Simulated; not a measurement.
# C_Si in SiC (F-43m), charge +2

Wanted: the geometry of C_Si at charge +2 in SiC (F-43m), and the states that it brings. We take a cell of 54 host atoms with 1 Si taken out and 1 C put in.

Method: plane-wave PAW DFT, r2SCAN; relaxation and single points of a defect supercell at fixed charge in a uniform background.

## Step 1: The starting structure

The cell holds 54 atoms: 26 Si and 28 C. Cell: a = 9.242 Å, b = 9.242 Å, c = 9.242 Å, α = 60.0°, β = 60.0°, γ = 60.0°. It derives from SiC (space group F-43m). Nearest the centre at fractional (0.333, 0.667, 0.667): C35 at 0.00 Å, C30 at 1.89 Å, C34 at 1.89 Å, C36 at 1.89 Å, C18 at 1.89 Å, Si25 at 3.08 Å, Si23 at 3.08 Å, Si13 at 3.08 Å. The cell carries charge +2.

The host's dielectric constants go in as inputs: 7.06 for the electrons alone, 10.43 with the ions, computed on the host (DFPT, PBEsol, on the r2SCAN cell), and a cell off the functional's own equilibrium shifts the ionic part.

The cell's shortest repeat is 9.2 Å.

Spin is on, and the cell's moment is fixed at 2 μB.

## Step 2: Relaxing the atoms, r2SCAN

Each atom starts 0.05 Å or so off its site in a random direction: a symmetric start keeps its symmetry, and would miss off-centre moves and Jahn–Teller distortions. Forces are taken on a 2×2×2 shifted mesh. The cell holds 2 electrons fewer than the neutral one, with a uniform background that keeps it neutral on the whole. The moment is locked at 2 μB to get this spin state; other moments, where tried, are runs of their own.

Input file qp2_M2.relax/input.yaml:

```yaml
crystal:
  lattice:
    - [0.0, 6.53488873, 6.53488873]
    - [6.53488873, 0.0, 6.53488873]
    - [6.53488873, 6.53488873, 0.0]
  atoms:
    - { symbol: Si, position: [0.0, 0.0, 0.0] }
    - { symbol: C, position: [0.08333333, 0.08333333, 0.08333333] }
    - { symbol: Si, position: [0.0, 0.0, 0.33333333] }
    - { symbol: C, position: [0.08333333, 0.08333333, 0.41666667] }
    - { symbol: Si, position: [0.0, 0.0, 0.66666667] }
    - { symbol: C, position: [0.08333333, 0.08333333, 0.75] }
    - { symbol: Si, position: [0.0, 0.33333333, 0.0] }
    - { symbol: C, position: [0.08333333, 0.41666667, 0.08333333] }
    - { symbol: Si, position: [0.0, 0.33333333, 0.33333333] }
    - { symbol: C, position: [0.08333333, 0.41666667, 0.41666667] }
    - { symbol: Si, position: [0.0, 0.33333333, 0.66666667] }
    - { symbol: C, position: [0.08333333, 0.41666667, 0.75] }
    - { symbol: Si, position: [0.0, 0.66666667, 0.0] }
    - { symbol: C, position: [0.08333333, 0.75, 0.08333333] }
    - { symbol: Si, position: [0.0, 0.66666667, 0.33333333] }
    - { symbol: C, position: [0.08333333, 0.75, 0.41666667] }
    - { symbol: Si, position: [0.0, 0.66666667, 0.66666667] }
    - { symbol: C, position: [0.08333333, 0.75, 0.75] }
    - { symbol: Si, position: [0.33333333, 0.0, 0.0] }
    - { symbol: C, position: [0.41666667, 0.08333333, 0.08333333] }
    - { symbol: Si, position: [0.33333333, 0.0, 0.33333333] }
    - { symbol: C, position: [0.41666667, 0.08333333, 0.41666667] }
    - { symbol: Si, position: [0.33333333, 0.0, 0.66666667] }
    - { symbol: C, position: [0.41666667, 0.08333333, 0.75] }
    - { symbol: Si, position: [0.33333333, 0.33333333, 0.0] }
    - { symbol: C, position: [0.41666667, 0.41666667, 0.08333333] }
    - { symbol: Si, position: [0.33333333, 0.33333333, 0.33333333] }
    - { symbol: C, position: [0.41666667, 0.41666667, 0.41666667] }
    - { symbol: Si, position: [0.33333333, 0.33333333, 0.66666667] }
    - { symbol: C, position: [0.41666667, 0.41666667, 0.75] }
    - { symbol: Si, position: [0.33333333, 0.66666667, 0.0] }
    - { symbol: C, position: [0.41666667, 0.75, 0.08333333] }
    - { symbol: Si, position: [0.33333333, 0.66666667, 0.33333333] }
    - { symbol: C, position: [0.41666667, 0.75, 0.41666667] }
    - { symbol: C, position: [0.33333333, 0.66666667, 0.66666667] }
    - { symbol: C, position: [0.41666667, 0.75, 0.75] }
    - { symbol: Si, position: [0.66666667, 0.0, 0.0] }
    - { symbol: C, position: [0.75, 0.08333333, 0.08333333] }
    - { symbol: Si, position: [0.66666667, 0.0, 0.33333333] }
    - { symbol: C, position: [0.75, 0.08333333, 0.41666667] }
    - { symbol: Si, position: [0.66666667, 0.0, 0.66666667] }
    - { symbol: C, position: [0.75, 0.08333333, 0.75] }
    - { symbol: Si, position: [0.66666667, 0.33333333, 0.0] }
    - { symbol: C, position: [0.75, 0.41666667, 0.08333333] }
    - { symbol: Si, position: [0.66666667, 0.33333333, 0.33333333] }
    - { symbol: C, position: [0.75, 0.41666667, 0.41666667] }
    - { symbol: Si, position: [0.66666667, 0.33333333, 0.66666667] }
    - { symbol: C, position: [0.75, 0.41666667, 0.75] }
    - { symbol: Si, position: [0.66666667, 0.66666667, 0.0] }
    - { symbol: C, position: [0.75, 0.75, 0.08333333] }
    - { symbol: Si, position: [0.66666667, 0.66666667, 0.33333333] }
    - { symbol: C, position: [0.75, 0.75, 0.41666667] }
    - { symbol: Si, position: [0.66666667, 0.66666667, 0.66666667] }
    - { symbol: C, position: [0.75, 0.75, 0.75] }
  host:
    repeats: [3, 3, 3]
    atoms:
      - { symbol: Si, position: [0.0, 0.0, 0.0] }
      - { symbol: C, position: [0.25, 0.25, 0.25] }
total_charge: 2
basis:
  ecutwfc: 500
  xc_grid: 2
hamiltonian:
  xc: r2scan
  pseudopotentials: { kind: paw, paw: { folder: soft_1 } }
kpoints:
  mp_grid: { grid: [2, 2, 2], shift: [0.5, 0.5, 0.5] }
magnetization:
  spin_polarized: true
  initial_magnetization: 2
  spin_locking: { lock_magnetization: hard }
scf:
  occupations: { method: fixed }
  max_iter: 80
output:
  forces: true
  charged_corrections:
    epsilon: 7.06
    static_epsilon: 10.43
    defect_position: [0.333333, 0.666667, 0.666667]
relax:
  f_tol: 0.02
  max_steps: 80
  random_displacement: { amplitude: 0.05, seed: 1930 }
checkpoint:
  write: "../qp2_M2.relax.run"
  compress: false
  write_wavefunctions: true
  write_every: 100000
```

The run is started by

```
dft run input.yaml --threads 4 --pin off --max-ram 7536MiB --backend cpu --events-out ev --progress --plain --runs-dir out
```

Numbers of over 12 decimals in the logs are rounded to 6 here.

Log:

```text
[... repeated set-up lines and file paths are left out, and long positions are rounded to six places ...]
Warning: This run holds its total moment fixed (magnetization.spin_locking.lock_magnetization: hard) and mixes its density by anderson or broyden (scf.mixing.algorithm, typed or taken by auto). [...]
Engine: dft, x86_64-unknown-linux-gnu
Pseudopotentials: kind: paw
Pseudopotential: Si, paw, valence charge 4, recommended cutoff 500 eV (meta_gga), soft_1/Si.paw
Pseudopotential: C, paw, valence charge 4, recommended cutoff 500 eV (meta_gga), soft_1/C.paw
Functional definition: r2SCAN
  parameter k0 = 0.174
  parameter k1 = 0.065
  parameter a1 = 4.9479
  exchange = r2scan_x(k0 = k0, k1 = k1, a1 = a1)
  correlation = r2scan_c
Crystal: 54 atoms, lattice volume = 558.142 Å³
Basis set: ecut = 500 eV, 14163 PW (Γ), exchange–correlation on 144×144×144 points (8 copies of the dense FFT grid, shifted against one another)
Bands: 162, of which v1, the nominal top of the filled ones, is band 107 counted from 1 (106 counted from 0)
Symmetry: 1 space group operations
k-points: 4 of 8 (time reversal used)
Non-local potential: Si, projectors of the file, l = 0: 2, l = 1: 2, l = 2: 1
Non-local potential: C, projectors of the file, l = 0: 2, l = 1: 2, l = 2: 1
PAW form: soft (Blöchl's): semilocal exchange-correlation on the pseudo side does not see the compensation charge
PAW frozen core: Si, regenerated for the run's functional (the file was generated under x = pbe(κ = 0.804, μ = 0.219515), c = pbe(β = 0.066725))
PAW frozen core: C, regenerated for the run's functional (the file was generated under x = pbe(κ = 0.804, μ = 0.219515), c = pbe(β = 0.066725))
PAW one-centre angular grid: Si, 302 points (default); XC on 160 Gauss nodes
PAW one-centre angular grid: C, 302 points (default); XC on 219 of its mesh's 2255 points in the sphere
Initial density: superposition of atomic densities (chi_scale 0.1, normalization cell)
Starting moments: Σ|m| = 2 μB on 54 of 54 sites
Initial wavefunctions: pseudopotential atomic-orbital guess
Functional: x = r2scan, c = r2scan; τ floored in thin density (d = 2e-4 eV/Å³)
SCF iter   1: F=—  HF=-23726.289872 eV  |F-HF|=—  |Δ(HF+E_count)|=         —  Δρ=7.33e-2 (↑7.33e-2 ↓7.07e-2)  dr2=1.44e2  dr2_τ=3.55e0  dr2_m=4.28e-2  M=2.000 μB ∫|m|=2.001 μB  β_m=1.20  ethr=3.10e-3  ⟨swp⟩=5.0  Hψ=4509  notcnv=0  defer=412
preconditioner: auto → Resta (q_TF=auto, 2.325 Å⁻¹)  ε∞=3.9  [insulator: Δε(μ)=0.072 eV  Ē_g=13.416 eV  n_scr=112 (ndim 8)  ℏωp=23.0 eV  f_vac=0.000  ε∞_Penn≈3.9]
spin=Collinear: Resta preconditioning applied to the charge; magnetization (m = ρ↑ − ρ↓) channel mixes plain (no charge-response kernel on spin).
SCF iter   2: F=—  HF=-23697.904875 eV  |F-HF|=—  |Δ(HF+E_count)|=    2.84e1  Δρ=4.22e-2 (↑4.22e-2 ↓4.13e-2)  dr2=4.60e1  dr2_τ=2.06e-1  dr2_m=1.53e-2  M=2.000 μB ∫|m|=2.191 μB  β_m=1.20  ethr=3.10e-3  ⟨swp⟩=3.0  Hψ=2253  notcnv=0  defer=421  κ⁻¹=1.0e0(r=1)
SCF iter   3: F=—  HF=-23689.450054 eV  |F-HF|=—  |Δ(HF+E_count)|=    8.45e0  Δρ=1.65e-2 (↑1.65e-2 ↓1.65e-2)  dr2=4.63e0  dr2_τ=1.88e-2  dr2_m=6.79e-3  M=2.000 μB ∫|m|=2.354 μB  β_m=1.20  ethr=3.10e-3  ⟨swp⟩=3.0  Hψ=2241  notcnv=0  defer=422  κ⁻¹=6.4e-2(r=2)
SCF iter   4: F=—  HF=-23689.767768 eV  |F-HF|=—  |Δ(HF+E_count)|=   3.18e-1  Δρ=1.03e-2 (↑1.03e-2 ↓1.03e-2)  dr2=1.41e0  dr2_τ=7.73e-3  dr2_m=3.51e-4  M=2.000 μB ∫|m|=2.270 μB  β_m=1.20  ethr=2.17e-3  ⟨swp⟩=3.0  Hψ=1733  notcnv=0  defer=424  κ⁻¹=7.3e-3(r=3)
SCF iter   5: F=—  HF=-23689.982430 eV  |F-HF|=—  |Δ(HF+E_count)|=   2.15e-1  Δρ=3.59e-3 (↑3.48e-3 ↓3.59e-3)  dr2=1.93e-1  dr2_τ=1.24e-3  dr2_m=3.34e-4  M=2.000 μB ∫|m|=2.206 μB  β_m=1.20  ethr=6.57e-4  ⟨swp⟩=2.1  Hψ=994  notcnv=0  defer=423  κ⁻¹=7.8e-4(r=4)
SCF iter   6: F=—  HF=-23690.009459 eV  |F-HF|=—  |Δ(HF+E_count)|=   2.70e-2  Δρ=8.43e-4 (↑8.43e-4 ↓7.17e-4)  dr2=1.08e-2  dr2_τ=8.44e-5  dr2_m=4.36e-4  M=2.000 μB ∫|m|=2.225 μB  β_m=1.20  ethr=9.01e-5  ⟨swp⟩=2.6  Hψ=1564  notcnv=0  defer=424  κ⁻¹=1.5e-4(r=5)
SCF iter   7: F=—  HF=-23690.012358 eV  |F-HF|=—  |Δ(HF+E_count)|=   2.90e-3  Δρ=5.05e-4 (↑5.05e-4 ↓5.05e-4)  dr2=3.25e-3  dr2_τ=2.63e-5  dr2_m=1.71e-5  M=2.000 μB ∫|m|=2.226 μB  β_m=1.20  ethr=5.03e-6  ⟨swp⟩=2.2  Hψ=1594  notcnv=0  defer=424  κ⁻¹=1.9e-5(r=6)
SCF iter   8: F=—  HF=-23690.012965 eV  |F-HF|=—  |Δ(HF+E_count)|=   6.06e-4  Δρ=2.68e-4 (↑2.60e-4 ↓2.68e-4)  dr2=7.48e-4  dr2_τ=9.73e-6  dr2_m=7.50e-6  M=2.000 μB ∫|m|=2.222 μB  β_m=1.20  ethr=1.52e-6  ⟨swp⟩=2.5  Hψ=2160  notcnv=0  defer=424  κ⁻¹=4.0e-6(r=7)
SCF iter   9: F=—  HF=-23690.013334 eV  |F-HF|=—  |Δ(HF+E_count)|=   3.69e-4  Δρ=8.02e-5 (↑8.02e-5 ↓7.92e-5)  dr2=1.05e-4  dr2_τ=6.61e-7  dr2_m=9.28e-7  M=2.000 μB ∫|m|=2.223 μB  β_m=1.20  ethr=3.50e-7  ⟨swp⟩=2.8  Hψ=1764  notcnv=0  defer=424  κ⁻¹=8.2e-7(r=8)
SCF iter  10: F=—  HF=-23690.013377 eV  |F-HF|=—  |Δ(HF+E_count)|=   4.39e-5  Δρ=2.69e-5 (↑2.68e-5 ↓2.69e-5)  dr2=1.09e-5  dr2_τ=1.37e-7  dr2_m=3.95e-7  M=2.000 μB ∫|m|=2.223 μB  β_m=1.20  ethr=4.91e-8  ⟨swp⟩=2.0  Hψ=1586  notcnv=0  defer=424  κ⁻¹=5.1e-7(r=8)
SCF iter  11: F=—  HF=-23690.013381 eV  |F-HF|=—  |Δ(HF+E_count)|=   3.22e-6  Δρ=1.42e-5 (↑1.36e-5 ↓1.42e-5)  dr2=3.16e-6  dr2_τ=1.74e-8  dr2_m=3.96e-8  M=2.000 μB ∫|m|=2.223 μB  β_m=1.20  ethr=4.67e-9  ⟨swp⟩=3.2  Hψ=3042  notcnv=0  κ⁻¹=7.7e-7(r=8)
SCF iter  12: F=-23690.013380 eV  HF=-23690.013380 eV  |F-HF|=3.48e-8  |Δ(HF+E_count)|=   6.64e-7  Δρ=7.27e-6 (↑7.27e-6 ↓7.02e-6)  dr2=7.83e-7  dr2_τ=5.37e-9  dr2_m=1.71e-8  M=2.000 μB ∫|m|=2.223 μB  ethr=1.48e-9  ⟨swp⟩=3.0  Hψ=2945  notcnv=0
SCF 1 converged in 12 iterations: F = -23690.013380 eV  dr2 = 7.83e-7
  greatest PAW one-centre occupation: 0.666 electrons in one spin orbital (limit 2), on the C atom at site 27 (counted from 0), in its partial waves of l = 0
relax step   1: F+E_penalty+E_count = -23690.01337996 eV  Δ(F+E_penalty+E_count) = +0.000e0 eV  max|allowed force component| = 2.234e0 eV/Å  Δτ_max = 0.0000 Å  (12 SCF iters, dr2 threshold 1.00e-5 eV, accepted)
[... the SCF cycles and remarks between the steps are left out from here to the last step ...]
relax step   2: F+E_penalty+E_count = -23691.77926925 eV  Δ(F+E_penalty+E_count) = -1.766e0 eV  max|allowed force component| = 1.212e0 eV/Å  Δτ_max = 0.1553 Å  (8 SCF iters, dr2 threshold 1.00e-4 eV, accepted)
relax step   3: F+E_penalty+E_count = -23692.44746407 eV  Δ(F+E_penalty+E_count) = -6.682e-1 eV  max|allowed force component| = 8.181e-2 eV/Å  Δτ_max = 0.1036 Å  (7 SCF iters, dr2 threshold 9.18e-5 eV, accepted)
relax step   4: F+E_penalty+E_count = -23692.45027344 eV  Δ(F+E_penalty+E_count) = -2.809e-3 eV  max|allowed force component| = 2.230e-2 eV/Å  Δτ_max = 0.0084 Å  (8 SCF iters, dr2 threshold 4.18e-7 eV, accepted)
SCF iter   1: F=—  HF=-23692.450611 eV  |F-HF|=—  |Δ(HF+E_count)|=         —  Δρ=5.78e-5 (↑5.78e-5 ↓5.73e-5)  dr2=9.48e-5  dr2_τ=1.78e-5  dr2_m=5.36e-7  M=2.000 μB ∫|m|=2.232 μB  β_m=1.20  ethr=5.17e-7  ⟨swp⟩=4.0  Hψ=2569  notcnv=0  defer=423
SCF iter   2: F=—  HF=-23692.450384 eV  |F-HF|=—  |Δ(HF+E_count)|=   2.27e-4  Δρ=3.94e-5 (↑3.94e-5 ↓3.94e-5)  dr2=4.09e-5  dr2_τ=5.08e-8  dr2_m=1.87e-8  M=2.000 μB ∫|m|=2.232 μB  β_m=1.20  ethr=4.43e-8  ⟨swp⟩=1.4  Hψ=1363  notcnv=0  defer=391  κ⁻¹=1.0e0(r=1)
SCF iter   3: F=—  HF=-23692.450376 eV  |F-HF|=—  |Δ(HF+E_count)|=   8.60e-6  Δρ=1.96e-5 (↑1.95e-5 ↓1.96e-5)  dr2=8.38e-6  dr2_τ=1.41e-8  dr2_m=8.11e-9  M=2.000 μB ∫|m|=2.232 μB  β_m=1.20  ethr=1.91e-8  ⟨swp⟩=2.1  Hψ=1609  notcnv=0  defer=391  κ⁻¹=1.9e-1(r=2)
SCF iter   4: F=—  HF=-23692.450374 eV  |F-HF|=—  |Δ(HF+E_count)|=   1.36e-6  Δρ=7.23e-6 (↑6.79e-6 ↓7.23e-6)  dr2=9.59e-7  dr2_τ=3.18e-9  dr2_m=3.99e-9  M=2.000 μB ∫|m|=2.232 μB  β_m=1.20  ethr=3.91e-9  ⟨swp⟩=2.0  Hψ=1594  notcnv=0  defer=391  κ⁻¹=6.4e-3(r=3)
SCF iter   5: F=—  HF=-23692.450374 eV  |F-HF|=—  |Δ(HF+E_count)|=   2.48e-8  Δρ=2.86e-6 (↑2.60e-6 ↓2.86e-6)  dr2=1.04e-7  dr2_τ=1.41e-9  dr2_m=2.54e-9  M=2.000 μB ∫|m|=2.232 μB  β_m=1.20  ethr=4.48e-10  ⟨swp⟩=2.0  Hψ=1765  notcnv=0  defer=391  κ⁻¹=1.2e-3(r=4)
SCF iter   6: F=-23692.450374 eV  HF=-23692.450374 eV  |F-HF|=9.22e-9  |Δ(HF+E_count)|=   3.02e-8  Δρ=1.68e-6 (↑1.63e-6 ↓1.68e-6)  dr2=4.04e-8  dr2_τ=2.11e-10  dr2_m=1.61e-10  M=2.000 μB ∫|m|=2.232 μB  ethr=4.67e-11  ⟨swp⟩=3.0  Hψ=3031  notcnv=0
SCF 5 converged in 6 iterations: F = -23692.450374 eV  dr2 = 4.04e-8
relax step   5: F+E_penalty+E_count = -23692.45037446 eV  Δ(F+E_penalty+E_count) = -1.010e-4 eV  max|allowed force component| = 1.523e-2 eV/Å  Δτ_max = 0.0019 Å  (6 SCF iters, accepted)
NSCF: frozen V_eff on 4 k-points
the band table was solved once a step of the walk had ended and its energy, with any forces and stress, was formed, with the checks that follow a solve (7569 applications of the Hamiltonian). They found nothing against the state; [...]
iter 1 solved again at ethr=1.89e-11 eV; its pass at ethr=3.10e-3 eV (dr2=4.04e-8 eV) is discarded
SCF iter   1: F=—  HF=-23692.450374 eV  |F-HF|=—  |Δ(HF+E_count)|=         —  Δρ=1.68e-6 (↑1.63e-6 ↓1.68e-6)  dr2=4.04e-8  dr2_τ=2.10e-10  dr2_m=1.58e-10  M=2.000 μB ∫|m|=2.232 μB  β_m=1.20  ethr=1.89e-11  ⟨swp⟩=1.0  Hψ=3624  notcnv=0
SCF iter   2: F=-23692.450374 eV  HF=-23692.450374 eV  |F-HF|=7.22e-9  |Δ(HF+E_count)|=   5.81e-9  Δρ=1.24e-6 (↑1.23e-6 ↓1.24e-6)  dr2=2.19e-8  dr2_τ=9.64e-11  dr2_m=1.69e-11  M=2.000 μB ∫|m|=2.232 μB  ethr=1.89e-11  ⟨swp⟩=2.5  Hψ=2445  notcnv=0
SCF 6 converged in 2 iterations: F = -23692.450374 eV  dr2 = 2.19e-8
NSCF: frozen V_eff on 4 k-points
the band table was solved once a step of the walk had ended and its energy, with any forces and stress, was formed, with the checks that follow a solve (4820 applications of the Hamiltonian). They found nothing against the state; [...]
SCF converged after 2 iterations
Stability not checked: this state was not tested for a lower state beside it, because the mixer in use, unlike msr1, does not test its closes by its own steps (another_mixer; see scf.mixing.algorithm and scf.lower_state_search)
Magnetization: 2.0000 μB (108.0000 up, 106.0000 down)
Absolute magnetization: 2.2355 μB (∫|ρ↑−ρ↓|, with the PAW one-centre terms)
Spin contamination: 0.0027 ħ² per cell (⟨S²⟩ above its minimum at these occupations)
Per-site moments (μB) at R_I (Å): [(0.0020934, 0.777394), (0.040946, 0.777194), (0.0022601, 0.777193), [... 51 left out ...]
Free energy (F): -23692.450374 eV
Harris-Foulkes:  -23692.450374 eV  (|F-HF|=7.22e-9)
Internal energy: -23692.450374 eV  (E = F + TS)
E sigma→0 (E₀):  -23692.450374 eV
Fermi energy:    8.981881 (↑ 9.086326, ↓ 8.675577) eV
--- Per-component energies (eV) ---
  E_band       = 633.145581
  E_kinetic    = 3581.403953
  E_local      = -2647.431834  (includes V_loc(G=0)·N_el)
  E_nonlocal   = 1181.051773
  E_hartree    = 883.901654
  E_xc         = -2696.455248
  E_vxc        = -3143.275489  (∫ρ·V_xc dr)
  E_paw        = -16315.841017  (= ΣΔE_a)
  E_vpaw       = -253.567785  (= ΣTr[D̂ρ^β])
  E_aug_tail   = 0.000386  (compensation charges beyond the density's cutoff)
  E_vtau       = 147.160866  (kinetic-family band-sum trace: ∫τ·v_τ [+ j·A + Jᵃ·Aᵃ] dr)
  E_ewald      = -7676.399111
  E_core_change = -2.680929  (= ΣΔE_core)
  E_smearing   = -0.000000  (= −TS)
  E_closure    = -0.000000  (closes the sum)
  E_deformation_potential = 35.694215  (in the stress; not in F)
  Σ components = -23692.450374   (vs F -23692.450374, Δ=0.00e0)
--- Forces (eV/Å), atoms counted from 1 ---
  atom   1  Si     0.00087017     0.00000823     0.00117115
  atom   2  C     -0.00015598    -0.00019107    -0.00025654
  [... 2 atoms left out ...]
  atom   5  Si     0.00052463     0.00206047     0.00159273
  [... 7 atoms left out ...]
  atom  13  Si     0.00138963     0.00046744     0.00013580
  [... 4 atoms left out ...]
  atom  18  C      0.00509743     0.00273162     0.00017197
  [... 4 atoms left out ...]
  atom  23  Si    -0.00178281     0.00044354    -0.00271945
  [... 6 atoms left out ...]
  atom  30  C      0.00581006     0.00220230    -0.00010948
  atom  31  Si    -0.00052411    -0.00056811     0.00049195
  [... 2 atoms left out ...]
  atom  34  C      0.00243171     0.00013310     0.00328376
  atom  35  C     -0.01522312    -0.00950758    -0.00398191
  atom  36  C      0.00475394     0.00559160     0.00525402
  [... 16 atoms left out ...]
  atom  53  Si    -0.00016983    -0.00181362    -0.00272252
  [... 1 atom left out ...]
  max |Σ_I F_I| component: 6.94e-3 eV/Å
--- Charged-cell corrections in eV (Makov–Payne, q = +2.000 e, ε = 10.430) ---
  F (periodic)     = -23692.450374  (uncorrected; the corrections below are reported, never added to it)
  E_corr1          = +0.968625  (monopole, q²α_M/2εL)
  F Makov-Payne    = -23691.481750  (F + E_corr1; no measured alignment; for a localised charge, not one spread in a band: unchecked)
  no potential alignment in this run, which stands beside a crystal: run the host's input off dft write-host-input, and read the two finished runs by dft place-levels (neither reads a slab, a wire or a sheet, whose cell leaves a vacuum)
--- Band table (eV; the first three rows and the last of 8) ---
  k-point 0 ↑: bands = ["-6.9772", "-6.0295", "-5.4718", "-5.0242", [... 154 left out ...] "17.6826", "17.7375", "18.0842", "18.0842"]
  k-point 1 ↑: bands = ["-6.7104", "-6.2213", "-5.8414", "-5.5233", [... 154 left out ...] "17.7107", "17.8312", "17.8353", "17.8832"]
  [... further k-points left out ...]
--- Relaxed structure (5 steps of the walk, 5 accepted, 0 SCFs on fresh bases) ---
  F+E_penalty+E_count = -23692.45037446 eV   max|allowed force component| = 1.523e-2 eV/Å
  atoms:
    - { symbol: Si, position: [-0.001314, -0.000461, 0.000571] }
    - { symbol: C, position: [0.082320, 0.082641, 0.083667] }
    [... 2 atoms left out ...]
    - { symbol: Si, position: [0.003375, -0.003194, 0.665989] }
    [... 7 atoms left out ...]
    - { symbol: Si, position: [0.003386, 0.664957, -0.002169] }
    [... 4 atoms left out ...]
    - { symbol: C, position: [0.108286, 0.740673, 0.741697] }
    [... 4 atoms left out ...]
    - { symbol: Si, position: [0.331261, -0.003296, 0.665972] }
    [... 6 atoms left out ...]
    - { symbol: C, position: [0.406997, 0.441958, 0.741698] }
    - { symbol: Si, position: [0.331257, 0.664943, -0.002273] }
    [... 2 atoms left out ...]
    - { symbol: C, position: [0.406978, 0.740659, 0.443026] }
    - { symbol: C, position: [0.332126, 0.665868, 0.666951] }
    - { symbol: C, position: [0.407003, 0.740709, 0.741748] }
    [... 16 atoms left out ...]
    - { symbol: Si, position: [0.663008, 0.664951, 0.665976] }
    [... 1 atom left out ...]
```

It took 5.2 min on 4 threads of Intel Xeon Platinum 8259CL at 2.50GHz (Skylake/Cascade Lake), shared host; peak memory 3.3 GiB.

Relaxation path:

```tsv
step	energy less that of the first step (eV)	largest force component (eV/Å)
1	0.0000	2.2335
2	-1.7659	1.2122
3	-2.4341	0.0818
4	-2.4369	0.0223
5	-2.4370	0.0152
```

The atoms that moved most (Å, from the sites as typed, ahead of the random displacement, the mean shift of all atoms taken out):

```tsv
atom	dx	dy	dz	length
C34	0.114	0.114	-0.113	0.196
C18	-0.113	0.114	0.114	0.196
C30	0.113	-0.113	0.114	0.196
C36	-0.112	-0.112	-0.112	0.194
Si31	-0.024	-0.024	-0.013	0.036
Si53	-0.013	-0.024	-0.024	0.036
Si23	-0.024	-0.013	-0.024	0.036
Si51	0.023	0.013	-0.023	0.035
```

The largest force component ends at 0.0152 eV/Å, within the tolerance of 0.02 eV/Å. The energy fell by 2.44 eV, counted from the randomly displaced start.

Neighbours of C35 at the end:

```tsv
atom	distance (Å)
C18	1.689
C30	1.690
C34	1.690
C36	1.694
Si17	3.048
Si29	3.048
Si33	3.048
Si13	3.048
Si25	3.048
Si5	3.048
Si21	3.049
Si31	3.049
Si47	3.049
Si51	3.049
Si23	3.049
Si53	3.049
```

Among the atoms that came to bonding distance: C18–C35 1.69 Å (from 1.89); C30–C35 1.69 Å (from 1.89); C34–C35 1.69 Å (from 1.89).

(Continued in part 2 of 2.)

[Logs are printed without paths, hosts, clocks, repeated set-up lines and the standing remarks that a program may print on its own settings, such as how far it seeks lower states.]

[Hosts, paths, dates, database ids (printed as entryN), source tags and the programs' standing remarks are cut or masked in the printed files.]

[A defect's name tells the site on which it was built; relaxed atoms can leave that site.]

[For some hosts the program warned that the k-mesh of the response run may be too coarse for force constants and the static dielectric constant; such warnings are not shown here.]
